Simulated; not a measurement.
# H_i (antibonding, by N) (0) in a 54-atom cell of GaN (F-43m)

Wanted: the geometry of H_i (antibonding, by N) at charge 0 in GaN (F-43m), and the states that it brings. We take a cell of 54 host atoms with 1 H put in.

Calculated with an electronic-structure code; plane-wave PAW DFT, r2SCAN; relaxation and single points of a defect supercell.

## 1. The starting structure

The cell holds 55 atoms: 27 Ga, 27 N and 1 H. Cell: a = 9.399 Å, b = 9.399 Å, c = 9.399 Å, α = 60.0°, β = 60.0°, γ = 60.0°. It derives from GaN (space group F-43m). Nearest the centre at fractional (0.461, 0.461, 0.285): H55 at 0.00 Å, N28 at 1.01 Å, Ga27 at 1.85 Å, Ga33 at 1.85 Å, Ga45 at 1.85 Å, N26 at 2.38 Å, N44 at 2.38 Å, N32 at 2.38 Å.

As a file:

```xyz
55
Lattice="0.0000 6.6461 6.6461 6.6461 0.0000 6.6461 6.6461 6.6461 0.0000" Properties=species:S:1:pos:R:3 pbc="T T T"
Ga    0.0000    0.0000    0.0000
N     1.1077    1.1077    1.1077
Ga    2.2154    2.2154    0.0000
N     3.3230    3.3230    1.1077
Ga    4.4307    4.4307    0.0000
N     5.5384    5.5384    1.1077
Ga    2.2154    0.0000    2.2154
N     3.3230    1.1077    3.3230
Ga    4.4307    2.2154    2.2154
N     5.5384    3.3230    3.3230
Ga    6.6461    4.4307    2.2154
N     7.7538    5.5384    3.3230
Ga    4.4307    0.0000    4.4307
N     5.5384    1.1077    5.5384
Ga    6.6461    2.2154    4.4307
N     7.7538    3.3230    5.5384
Ga    8.8614    4.4307    4.4307
N     9.9691    5.5384    5.5384
Ga    0.0000    2.2154    2.2154
N     1.1077    3.3230    3.3230
Ga    2.2154    4.4307    2.2154
N     3.3230    5.5384    3.3230
Ga    4.4307    6.6461    2.2154
N     5.5384    7.7538    3.3230
Ga    2.2154    2.2154    4.4307
N     3.3230    3.3230    5.5384
Ga    4.4307    4.4307    4.4307
N     5.5384    5.5384    5.5384
Ga    6.6461    6.6461    4.4307
N     7.7538    7.7538    5.5384
Ga    4.4307    2.2154    6.6461
N     5.5384    3.3230    7.7538
Ga    6.6461    4.4307    6.6461
N     7.7538    5.5384    7.7538
Ga    8.8614    6.6461    6.6461
N     9.9691    7.7538    7.7538
Ga    0.0000    4.4307    4.4307
N     1.1077    5.5384    5.5384
Ga    2.2154    6.6461    4.4307
N     3.3230    7.7538    5.5384
Ga    4.4307    8.8614    4.4307
N     5.5384    9.9691    5.5384
Ga    2.2154    4.4307    6.6461
N     3.3230    5.5384    7.7538
Ga    4.4307    6.6461    6.6461
N     5.5384    7.7538    7.7538
Ga    6.6461    8.8614    6.6461
N     7.7538    9.9691    7.7538
Ga    4.4307    4.4307    8.8614
N     5.5384    5.5384    9.9691
Ga    6.6461    6.6461    8.8614
N     7.7538    7.7538    9.9691
Ga    8.8614    8.8614    8.8614
N     9.9691    9.9691    9.9691
H     4.9529    4.9529    6.1239
```

Known beforehand: the electronic dielectric constant, 6.00, and the static one, 10.56, computed on the host (DFPT, PBEsol, on the r2SCAN cell), and a cell off the functional's own equilibrium shifts the ionic part.

The relaxed host is scaled by −1.5 % along all axes; the dielectric constants are those of the unstrained host.

The cell's shortest repeat is 9.4 Å.

Spin is on, and the cell's moment is fixed at 1 μB.

## 2. Geometry, r2SCAN

Each atom starts 0.05 Å or so off its site in a random direction: a symmetric start keeps its symmetry, and would miss off-centre moves and Jahn–Teller distortions. Forces are taken on a 2×2×2 shifted mesh. The electron count is odd, so at least one spin is unpaired; this run locks the moment at 1 μB.

q0_M1.relax/input.yaml reads:

```yaml
crystal:
  lattice:
    - [0.0, 6.64608147, 6.64608147]
    - [6.64608147, 0.0, 6.64608147]
    - [6.64608147, 6.64608147, 0.0]
  atoms:
    - { symbol: Ga, position: [0.0, 0.0, 0.0] }
    - { symbol: "N", position: [0.08333333, 0.08333333, 0.08333333] }
    - { symbol: Ga, position: [0.0, 0.0, 0.33333333] }
    - { symbol: "N", position: [0.08333333, 0.08333333, 0.41666667] }
    - { symbol: Ga, position: [0.0, 0.0, 0.66666667] }
    - { symbol: "N", position: [0.08333333, 0.08333333, 0.75] }
    - { symbol: Ga, position: [0.0, 0.33333333, 0.0] }
    - { symbol: "N", position: [0.08333333, 0.41666667, 0.08333333] }
    - { symbol: Ga, position: [0.0, 0.33333333, 0.33333333] }
    - { symbol: "N", position: [0.08333333, 0.41666667, 0.41666667] }
    - { symbol: Ga, position: [0.0, 0.33333333, 0.66666667] }
    - { symbol: "N", position: [0.08333333, 0.41666667, 0.75] }
    - { symbol: Ga, position: [0.0, 0.66666667, 0.0] }
    - { symbol: "N", position: [0.08333333, 0.75, 0.08333333] }
    - { symbol: Ga, position: [0.0, 0.66666667, 0.33333333] }
    - { symbol: "N", position: [0.08333333, 0.75, 0.41666667] }
    - { symbol: Ga, position: [0.0, 0.66666667, 0.66666667] }
    - { symbol: "N", position: [0.08333333, 0.75, 0.75] }
    - { symbol: Ga, position: [0.33333333, 0.0, 0.0] }
    - { symbol: "N", position: [0.41666667, 0.08333333, 0.08333333] }
    - { symbol: Ga, position: [0.33333333, 0.0, 0.33333333] }
    - { symbol: "N", position: [0.41666667, 0.08333333, 0.41666667] }
    - { symbol: Ga, position: [0.33333333, 0.0, 0.66666667] }
    - { symbol: "N", position: [0.41666667, 0.08333333, 0.75] }
    - { symbol: Ga, position: [0.33333333, 0.33333333, 0.0] }
    - { symbol: "N", position: [0.41666667, 0.41666667, 0.08333333] }
    - { symbol: Ga, position: [0.33333333, 0.33333333, 0.33333333] }
    - { symbol: "N", position: [0.41666667, 0.41666667, 0.41666667] }
    - { symbol: Ga, position: [0.33333333, 0.33333333, 0.66666667] }
    - { symbol: "N", position: [0.41666667, 0.41666667, 0.75] }
    - { symbol: Ga, position: [0.33333333, 0.66666667, 0.0] }
    - { symbol: "N", position: [0.41666667, 0.75, 0.08333333] }
    - { symbol: Ga, position: [0.33333333, 0.66666667, 0.33333333] }
    - { symbol: "N", position: [0.41666667, 0.75, 0.41666667] }
    - { symbol: Ga, position: [0.33333333, 0.66666667, 0.66666667] }
    - { symbol: "N", position: [0.41666667, 0.75, 0.75] }
    - { symbol: Ga, position: [0.66666667, 0.0, 0.0] }
    - { symbol: "N", position: [0.75, 0.08333333, 0.08333333] }
    - { symbol: Ga, position: [0.66666667, 0.0, 0.33333333] }
    - { symbol: "N", position: [0.75, 0.08333333, 0.41666667] }
    - { symbol: Ga, position: [0.66666667, 0.0, 0.66666667] }
    - { symbol: "N", position: [0.75, 0.08333333, 0.75] }
    - { symbol: Ga, position: [0.66666667, 0.33333333, 0.0] }
    - { symbol: "N", position: [0.75, 0.41666667, 0.08333333] }
    - { symbol: Ga, position: [0.66666667, 0.33333333, 0.33333333] }
    - { symbol: "N", position: [0.75, 0.41666667, 0.41666667] }
    - { symbol: Ga, position: [0.66666667, 0.33333333, 0.66666667] }
    - { symbol: "N", position: [0.75, 0.41666667, 0.75] }
    - { symbol: Ga, position: [0.66666667, 0.66666667, 0.0] }
    - { symbol: "N", position: [0.75, 0.75, 0.08333333] }
    - { symbol: Ga, position: [0.66666667, 0.66666667, 0.33333333] }
    - { symbol: "N", position: [0.75, 0.75, 0.41666667] }
    - { symbol: Ga, position: [0.66666667, 0.66666667, 0.66666667] }
    - { symbol: "N", position: [0.75, 0.75, 0.75] }
    - { symbol: H, position: [0.460716, 0.460716, 0.284518] }
  host:
    repeats: [3, 3, 3]
    atoms:
      - { symbol: Ga, position: [0.0, 0.0, 0.0] }
      - { symbol: "N", position: [0.25, 0.25, 0.25] }
basis:
  ecutwfc: 500
  xc_grid: 2
hamiltonian:
  xc: r2scan
  pseudopotentials: { kind: paw, paw: { folder: soft_1 } }
kpoints:
  mp_grid: { grid: [2, 2, 2], shift: [0.5, 0.5, 0.5] }
magnetization:
  spin_polarized: true
  initial_magnetization: 1
  spin_locking: { lock_magnetization: hard }
scf:
  occupations: { method: fixed }
  max_iter: 100
output:
  forces: true
  charged_corrections:
    epsilon: 6.0
    static_epsilon: 10.56
    defect_position: [0.460716, 0.460716, 0.284518]
relax:
  f_tol: 0.02
  max_steps: 80
  random_displacement: { amplitude: 0.05, seed: 7829 }
checkpoint:
  write: "../q0_M1.relax.run"
  compress: false
  write_wavefunctions: true
  write_every: 100000
```

Launch:

```bash
> dft run input.yaml --threads 4 --pin off --max-ram 7536MiB --backend cpu --events-out ev --progress --plain --runs-dir out
```

Numbers of over 12 decimals in the logs are rounded to 6 here.

Output:

```text
[... repeated set-up lines and file paths are left out, and long positions are rounded to six places ...]
Warning: This run holds its total moment fixed (magnetization.spin_locking.lock_magnetization: hard) and mixes its density by anderson or broyden (scf.mixing.algorithm, typed or taken by auto). [...]
Engine: dft, aarch64-unknown-linux-gnu
Pseudopotentials: kind: paw
Pseudopotential: Ga, paw, valence charge 13, recommended cutoff 500 eV (meta_gga), soft_1/Ga.paw
Pseudopotential: N, paw, valence charge 5, recommended cutoff 500 eV (meta_gga), soft_1/N.paw
Pseudopotential: H, paw, valence charge 1, recommended cutoff 500 eV (meta_gga), soft_1/H.paw
Functional definition: r2SCAN
  parameter k0 = 0.174
  parameter k1 = 0.065
  parameter a1 = 4.9479
  exchange = r2scan_x(k0 = k0, k1 = k1, a1 = a1)
  correlation = r2scan_c
Crystal: 55 atoms, lattice volume = 587.120 Å³
Basis set: ecut = 500 eV, 15009 PW (Γ), exchange–correlation on 144×144×144 points (8 copies of the dense FFT grid, shifted against one another)
Bands: 299, of which v1, the nominal top of the filled ones, is band 244 counted from 1 (243 counted from 0)
Symmetry: 1 space group operations
k-points: 4 of 8 (time reversal used)
Non-local potential: Ga, projectors of the file, l = 0: 2, l = 1: 2, l = 2: 3, l = 3: 1
Non-local potential: N, projectors of the file, l = 0: 2, l = 1: 2, l = 2: 1
Non-local potential: H, projectors of the file, l = 0: 2, l = 1: 1
PAW form: soft (Blöchl's): semilocal exchange-correlation on the pseudo side does not see the compensation charge
PAW frozen core: Ga, regenerated for the run's functional (the file was generated under x = pbe(κ = 0.804, μ = 0.219515), c = pbe(β = 0.066725))
PAW frozen core: N, regenerated for the run's functional (the file was generated under x = pbe(κ = 0.804, μ = 0.219515), c = pbe(β = 0.066725))
PAW one-centre angular grid: Ga, 590 points (default); XC on 160 Gauss nodes
PAW one-centre angular grid: N, 302 points (default); XC on 160 Gauss nodes
PAW one-centre angular grid: H, 302 points (default); XC on 160 Gauss nodes
Initial density: superposition of atomic densities (chi_scale 0.1, normalization cell, long waves kept (reshape's long-wave potential 0.03 eV rms))
Starting moments: Σ|m| = 1 μB on 55 of 55 sites
Initial wavefunctions: pseudopotential atomic-orbital guess
Functional: x = r2scan, c = r2scan; τ floored in thin density (d = 2e-4 eV/Å³)
SCF iter   1: F=—  HF=-112785.794134 eV  |F-HF|=—  |Δ(HF+E_count)|=         —  Δρ=6.23e-2 (↑6.01e-2 ↓6.23e-2)  dr2=7.31e1  dr2_τ=2.24e0  dr2_m=2.59e-2  M=1.000 μB ∫|m|=1.036 μB  β_m=1.20  ethr=3.10e-3  ⟨swp⟩=4.0  Hψ=6352  notcnv=0  defer=408
preconditioner: auto → Resta (q_TF=auto, 2.645 Å⁻¹)  ε∞=4.4  [insulator: Δε(μ)=0.588 eV  Ē_g=18.272 eV  n_scr=168 (ndim 8)  ℏωp=33.8 eV  f_vac=0.000  ε∞_Penn≈4.4]
spin=Collinear: Resta preconditioning applied to the charge; magnetization (m = ρ↑ − ρ↓) channel mixes plain (no charge-response kernel on spin).
SCF iter   2: F=—  HF=-112773.489497 eV  |F-HF|=—  |Δ(HF+E_count)|=    1.23e1  Δρ=3.88e-2 (↑3.88e-2 ↓3.83e-2)  dr2=2.60e1  dr2_τ=1.08e-1  dr2_m=1.36e-3  M=1.000 μB ∫|m|=1.077 μB  β_m=1.20  ethr=3.10e-3  ⟨swp⟩=2.0  Hψ=4568  notcnv=0  defer=402  κ⁻¹=1.0e0(r=1)
SCF iter   3: F=—  HF=-112771.198276 eV  |F-HF|=—  |Δ(HF+E_count)|=    2.29e0  Δρ=1.75e-2 (↑1.72e-2 ↓1.75e-2)  dr2=3.84e0  dr2_τ=2.31e-2  dr2_m=1.22e-3  M=1.000 μB ∫|m|=1.087 μB  β_m=1.20  ethr=3.10e-3  ⟨swp⟩=2.2  Hψ=3984  notcnv=0  defer=416  κ⁻¹=7.6e-2(r=2)
SCF iter   4: F=—  HF=-112771.233485 eV  |F-HF|=—  |Δ(HF+E_count)|=   3.52e-2  Δρ=1.02e-2 (↑1.02e-2 ↓9.88e-3)  dr2=1.27e0  dr2_τ=1.25e-2  dr2_m=3.43e-4  M=1.000 μB ∫|m|=1.067 μB  β_m=1.20  ethr=7.89e-4  ⟨swp⟩=2.0  Hψ=2881  notcnv=0  defer=425  κ⁻¹=8.8e-3(r=3)
SCF iter   5: F=—  HF=-112771.161072 eV  |F-HF|=—  |Δ(HF+E_count)|=   7.24e-2  Δρ=2.50e-3 (↑2.50e-3 ↓1.99e-3)  dr2=5.59e-2  dr2_τ=4.84e-4  dr2_m=9.63e-4  M=1.000 μB ∫|m|=1.058 μB  β_m=1.20  ethr=2.61e-4  ⟨swp⟩=2.4  Hψ=3149  notcnv=0  defer=427  κ⁻¹=2.5e-4(r=4)
SCF iter   6: F=—  HF=-112771.189949 eV  |F-HF|=—  |Δ(HF+E_count)|=   2.89e-2  Δρ=1.86e-3 (↑1.59e-3 ↓1.86e-3)  dr2=2.84e-2  dr2_τ=1.89e-4  dr2_m=1.63e-4  M=1.000 μB ∫|m|=1.070 μB  β_m=1.20  ethr=1.15e-5  ⟨swp⟩=2.1  Hψ=3301  notcnv=0  defer=428  κ⁻¹=2.3e-4(r=5)
SCF iter   7: F=—  HF=-112771.213996 eV  |F-HF|=—  |Δ(HF+E_count)|=   2.40e-2  Δρ=6.42e-4 (↑6.42e-4 ↓5.57e-4)  dr2=4.04e-3  dr2_τ=4.02e-5  dr2_m=9.35e-5  M=1.000 μB ∫|m|=1.076 μB  β_m=1.20  ethr=5.83e-6  ⟨swp⟩=2.1  Hψ=3959  notcnv=0  defer=428  κ⁻¹=3.9e-5(r=6)
SCF iter   8: F=—  HF=-112771.214595 eV  |F-HF|=—  |Δ(HF+E_count)|=   5.99e-4  Δρ=1.75e-4 (↑1.75e-4 ↓1.51e-4)  dr2=3.70e-4  dr2_τ=5.12e-6  dr2_m=8.27e-6  M=1.000 μB ∫|m|=1.069 μB  β_m=1.20  ethr=8.29e-7  ⟨swp⟩=2.0  Hψ=4356  notcnv=0  defer=428  κ⁻¹=9.9e-6(r=7)
SCF iter   9: F=—  HF=-112771.214783 eV  |F-HF|=—  |Δ(HF+E_count)|=   1.88e-4  Δρ=1.02e-4 (↑9.19e-5 ↓1.02e-4)  dr2=8.07e-5  dr2_τ=1.29e-6  dr2_m=2.99e-6  M=1.000 μB ∫|m|=1.069 μB  β_m=1.20  ethr=7.59e-8  ⟨swp⟩=3.0  Hψ=3946  notcnv=0  defer=428  κ⁻¹=1.7e-6(r=8)
[...]
relax step   7: F+E_penalty+E_count = -112773.47260432 eV  Δ(F+E_penalty+E_count) = -3.214e-2 eV  max|allowed force component| = 2.624e-1 eV/Å  Δτ_max = 0.1271 Å  (13 SCF iters, accepted)
relax step   8: F+E_penalty+E_count = -112773.54355310 eV  Δ(F+E_penalty+E_count) = -7.095e-2 eV  max|allowed force component| = 3.235e-1 eV/Å  Δτ_max = 0.1977 Å  (8 SCF iters, dr2 threshold 4.56e-5 eV, accepted)
relax step   9: F+E_penalty+E_count = -112773.54671247 eV  Δ(F+E_penalty+E_count) = -3.159e-3 eV  max|allowed force component| = 4.426e-1 eV/Å  Δτ_max = 0.0675 Å  (7 SCF iters, dr2 threshold 1.00e-4 eV, accepted)
relax step  10: F+E_penalty+E_count = -112773.57420215 eV  Δ(F+E_penalty+E_count) = -2.749e-2 eV  max|allowed force component| = 3.641e-2 eV/Å  Δτ_max = 0.0329 Å  (6 SCF iters, dr2 threshold 1.00e-4 eV, accepted)
relax step  11: F+E_penalty+E_count = -112773.57420489 eV  Δ(F+E_penalty+E_count) = -2.741e-6 eV  max|allowed force component| = 3.516e-2 eV/Å  Δτ_max = 0.0000 Å  (5 SCF iters, accepted)
[...]
relax step  12: F+E_penalty+E_count = -112773.57440693 eV  Δ(F+E_penalty+E_count) = -2.020e-4 eV  max|allowed force component| = 5.630e-3 eV/Å  Δτ_max = 0.0037 Å  (8 SCF iters, accepted)
NSCF: frozen V_eff on 4 k-points
the band table was solved once a step of the walk had ended and its energy, with any forces and stress, was formed, with the checks that follow a solve (9362 applications of the Hamiltonian). They found nothing against the state; [...]
iter 1 solved again at ethr=1.28e-12 eV; its pass at ethr=3.10e-3 eV (dr2=6.22e-9 eV) is discarded
SCF iter   1: F=—  HF=-112773.574407 eV  |F-HF|=—  |Δ(HF+E_count)|=         —  Δρ=6.94e-7 (↑6.94e-7 ↓6.76e-7)  dr2=6.17e-9  dr2_τ=5.27e-11  dr2_m=3.64e-11  M=1.000 μB ∫|m|=1.127 μB  β_m=1.20  ethr=1.28e-12  ⟨swp⟩=2.0  Hψ=8520  notcnv=0
SCF iter   2: F=-112773.574407 eV  HF=-112773.574407 eV  |F-HF|=9.75e-9  |Δ(HF+E_count)|=   9.72e-9  Δρ=5.40e-7 (↑5.37e-7 ↓5.40e-7)  dr2=3.80e-9  dr2_τ=2.93e-11  dr2_m=3.17e-12  M=1.000 μB ∫|m|=1.127 μB  ethr=1.27e-12  ⟨swp⟩=2.4  Hψ=4375  notcnv=0
SCF 13 converged in 2 iterations: F = -112773.574407 eV  dr2 = 3.80e-9
NSCF: frozen V_eff on 4 k-points
the band table was solved once a step of the walk had ended and its energy, with any forces and stress, was formed, with the checks that follow a solve (7096 applications of the Hamiltonian). They found nothing against the state; [...]
SCF converged after 2 iterations
Stability not checked: this state was not tested for a lower state beside it, because the mixer in use, unlike msr1, does not test its closes by its own steps (another_mixer; see scf.mixing.algorithm and scf.lower_state_search)
Magnetization: 1.0000 μB (244.0000 up, 243.0000 down)
Absolute magnetization: 1.1082 μB (∫|ρ↑−ρ↓|, with the PAW one-centre terms)
Spin contamination: 0.0041 ħ² per cell (⟨S²⟩ above its minimum at these occupations)
Per-site moments (μB) at R_I (Å): [(4.23793183725673e-5, 0.790845), (0.00320217, 0.789551), (0.000574469, 0.789551), [... 52 left out ...]
Free energy (F): -112773.574407 eV
Harris-Foulkes:  -112773.574407 eV  (|F-HF|=9.75e-9)
Internal energy: -112773.574407 eV  (E = F + TS)
E sigma→0 (E₀):  -112773.574407 eV
Fermi energy:    13.108782 (↑ 13.108782, ↓ 10.095524) eV
--- Per-component energies (eV) ---
  E_band       = -90.581392
  E_kinetic    = 6573.589706
  E_local      = -37180.518476  (includes V_loc(G=0)·N_el)
  E_nonlocal   = -1429.580215
  E_hartree    = 23883.386909
  E_xc         = -3160.849694
  E_vxc        = -3826.866781  (∫ρ·V_xc dr)
  E_paw        = -57818.054072  (= ΣΔE_a)
  E_vpaw       = -12202.362566  (= ΣTr[D̂ρ^β])
  E_aug_tail   = 0.000185  (compensation charges beyond the density's cutoff)
  E_vtau       = 208.382973  (kinetic-family band-sum trace: ∫τ·v_τ [+ j·A + Jᵃ·Aᵃ] dr)
  E_ewald      = -43623.117735
  E_core_change = -18.431014  (= ΣΔE_core)
  E_smearing   = -0.000000  (= −TS)
  E_closure    = -0.000000  (closes the sum)
  Σ components = -112773.574407   (vs F -112773.574407, Δ=0.00e0)
--- Forces (eV/Å), atoms counted from 1 ---
  atom   1  Ga    -0.00011850    -0.00039824     0.00109354
  atom   2  N     -0.00030650    -0.00131675     0.00030225
  [... 23 atoms left out ...]
  atom  26  N      0.00270839     0.00160666     0.00560891
  atom  27  Ga    -0.00077437    -0.00183118     0.00066016
  atom  28  N      0.00031723    -0.00398681     0.00565899
  [... 2 atoms left out ...]
  atom  31  Ga    -0.00121634     0.00140852    -0.00038635
  atom  32  N     -0.00559777    -0.00060699     0.00094666
  atom  33  Ga     0.00432934    -0.00213490     0.00178055
  [... 9 atoms left out ...]
  atom  43  Ga     0.00072868    -0.00126953    -0.00087467
  atom  44  N      0.00106008    -0.00315493     0.00038342
  atom  45  Ga     0.00325665     0.00210701    -0.00216276
  [... 9 atoms left out ...]
  atom  55  H      0.00027962     0.00034224    -0.00301202
  max |Σ_I F_I| component: 2.25e-3 eV/Å
--- Band table (eV; the first three rows and the last of 8) ---
  k-point 0 ↑: bands = ["-7.5488", "-6.8121", "-6.3832", "-6.2130", [... 291 left out ...] "20.0507", "20.7112", "20.7993", "20.8375"]
  k-point 1 ↑: bands = ["-7.5266", "-6.6719", "-6.5168", "-6.3637", [... 291 left out ...] "19.9641", "20.1647", "20.3342", "20.4387"]
  [... further k-points left out ...]
--- Relaxed structure (12 steps of the walk, 12 accepted, 0 SCFs on fresh bases) ---
  F+E_penalty+E_count = -112773.57440693 eV   max|allowed force component| = 5.630e-3 eV/Å
  atoms:
    - { symbol: Ga, position: [-0.002264, -0.000172, 0.004220] }
    - { symbol: N, position: [0.080680, 0.082774, 0.088282] }
    [... 23 atoms left out ...]
    - { symbol: N, position: [0.414101, 0.416181, 0.082435] }
    - { symbol: Ga, position: [0.325805, 0.327876, 0.334811] }
    - { symbol: N, position: [0.439933, 0.441896, 0.343665] }
    [... 2 atoms left out ...]
    - { symbol: Ga, position: [0.330451, 0.668043, 0.001220] }
    - { symbol: N, position: [0.414037, 0.755020, 0.082525] }
    - { symbol: Ga, position: [0.325876, 0.678927, 0.334930] }
    [... 9 atoms left out ...]
    - { symbol: Ga, position: [0.665957, 0.332549, 0.001195] }
    - { symbol: N, position: [0.752974, 0.416142, 0.082440] }
    - { symbol: Ga, position: [0.676988, 0.327936, 0.334816] }
    [... 9 atoms left out ...]
    - { symbol: H, position: [0.484253, 0.486268, 0.210505] }
```

Elapsed: 24 min, on 4 threads of Arm Neoverse V1, shared host; peak memory 5.9 GiB.

The steps of the relaxation:

```csv
step,energy less that of the first step (eV),largest force component (eV/Å)
1,0.0000,3.6050
2,-1.6831,1.7646
3,-2.2021,0.4604
4,-2.2217,0.1938
5,-2.2239,0.0340
6,-2.2253,0.0277
7,-2.2575,0.2624
8,-2.3284,0.3235
9,-2.3316,0.4426
10,-2.3591,0.0364
11,-2.3591,0.0352
12,-2.3593,0.0056
```

The atoms that moved most (Å, from the sites as typed, ahead of the random displacement, the mean shift of all atoms taken out):

```csv
atom,dx,dy,dz,length
H55,-0.333,-0.332,0.330,0.574
N28,-0.328,-0.327,0.326,0.567
Ga27,-0.037,-0.037,-0.083,0.098
Ga45,-0.037,0.082,0.036,0.097
Ga33,0.081,-0.036,0.036,0.096
N30,0.026,0.026,-0.011,0.038
N24,0.012,0.025,-0.025,0.037
N12,0.025,0.011,-0.025,0.037
```

The largest force component ends at 0.0056 eV/Å, within the tolerance of 0.02 eV/Å. The energy fell by 2.36 eV, counted from the randomly displaced start.

Neighbours of H55 at the end:

```csv
atom,distance (Å)
N28,1.022
N26,2.083
N44,2.086
N32,2.086
Ga27,2.130
Ga45,2.132
Ga33,2.132
Ga43,2.427
Ga31,2.427
Ga49,2.429
```

[end of part 1 of 2]

[Logs are printed without paths, hosts, clocks, repeated set-up lines and the standing remarks that a program may print on its own settings, such as how far it seeks lower states.]

[Hosts, paths, dates, database ids (printed as entryN), source tags and the programs' standing remarks are cut or masked in the printed files.]

[A defect's name tells the site on which it was built; relaxed atoms can leave that site.]

[For some hosts the program warned that the k-mesh of the response run may be too coarse for force constants and the static dielectric constant; such warnings are not shown here.]
